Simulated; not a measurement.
# ZnSe (Stilleite): B_T against temperature, fitted and tested on a withheld row

System: ZnSe (Stilleite), 1 Zn and 1 Se in the cell, space group F-43m. Cell as run: a = 3.937, b = 3.937, c = 3.937 Å, angles 60.0, 60.0, 60.0°, 2 atoms. From the study “ZnSe (Stilleite, F-43m): thermal expansion from first principles”.

Method: DFT LDA, scalar-relativistic, plane waves, PAW; PAW set soft_1. Settings shared by all rows: cutoff 487.2 eV, 8×8×8 k-mesh, fixed occupations, search for lower states off, 4×4×4 q-mesh, PAW set soft 1. The program's warnings: phonon interpolation lacks quadrupole term and thermal expansion settings.

Quasi-harmonic; a, b, c are the run's own cell vectors.

Results; the value marked ? is withheld:

| temperature (K) | B_T (GPa) |
| --- | --- |
| 0 | 70.74 |
| 50 | 70.65 |
| 100 | 70.26 |
| 150 | 69.73 |
| 200 | 69.14 |
| 250 | 68.55 |
| 298.15 | 67.97 |
| 300 | 67.94 |
| 350 | 67.34 |
| 400 | 66.73 |
| 450 | 66.12 |
| 500 | 65.51 |
| 550 | 64.90 |
| 600 | 64.29 |
| 650 | 63.68 |
| 700 | 63.07 |
| 750 | ? |
| 800 | 61.85 |

Choose a law, fit it, and give the withheld B_T (temperature = 750 K).

**Law.** Once most modes are excited, both the growth of the volume and the vibrations' own part of the curvature go almost in proportion to T, so B_T is close to a straight line. Only rows from 300 K up are used. In symbols, B_T = c0 + c1 τ, τ = T/100 K, with B_T in GPa.

**Fit.** Least squares on 10 rows: the means are 5.3 for τ and 65.143 for the value; the sums about the means are Sxx = 23.1 and Sxy = -28.159. So c1 = Sxy/Sxx = -1.219 and c0 = 65.143 − c1 × 5.3 = 71.6037.

| temperature (K) | τ | computed | fit | computed − fit |
| --- | --- | --- | --- | --- |
| 300 | 3 | 67.94 | 67.947 | -0.007 |
| 350 | 3.5 | 67.34 | 67.337 | 0.003 |
| 400 | 4 | 66.73 | 66.728 | 0.002 |
| 450 | 4.5 | 66.12 | 66.118 | 0.002 |
| 500 | 5 | 65.51 | 65.509 | 0.001 |
| 550 | 5.5 | 64.90 | 64.899 | 0.001 |
| 600 | 6 | 64.29 | 64.290 | 0.000 |
| 650 | 6.5 | 63.68 | 63.680 | 0.000 |
| 700 | 7 | 63.07 | 63.071 | -0.001 |
| 800 | 8 | 61.85 | 61.852 | -0.002 |

The modulus falls by 1.22 GPa for each 100 K, 1.8 % of its value at 300 K.

**Prediction.** At temperature = 750 K, τ = 7.5, so the law predicts 62.461 GPa. The computed value is 62.46 GPa, within one unit of its last digit of the prediction. The row lies between fitted rows, so this is an interpolation. The miss is of the size of the rounding of the printed values.

The run (DFPT phonons and thermal expansion, LDA, ZnSe, 2 atoms, k-mesh 8×8×8, cutoff 487.2 eV, q-mesh 4×4×4) took 5.4 min on 8 threads of Arm Neoverse V2, shared host.

[Hosts, paths, dates, database ids (printed as entryN), source tags and the programs' standing remarks are cut or masked in the printed files.]

[A step with changed settings may run another functional than the one named; its input shows which.]

[Pressures of single members of a volume series are the stress at the run's cutoff; with an incomplete basis they can lie off −dE/dV of the same runs, and they are not shown converged.]
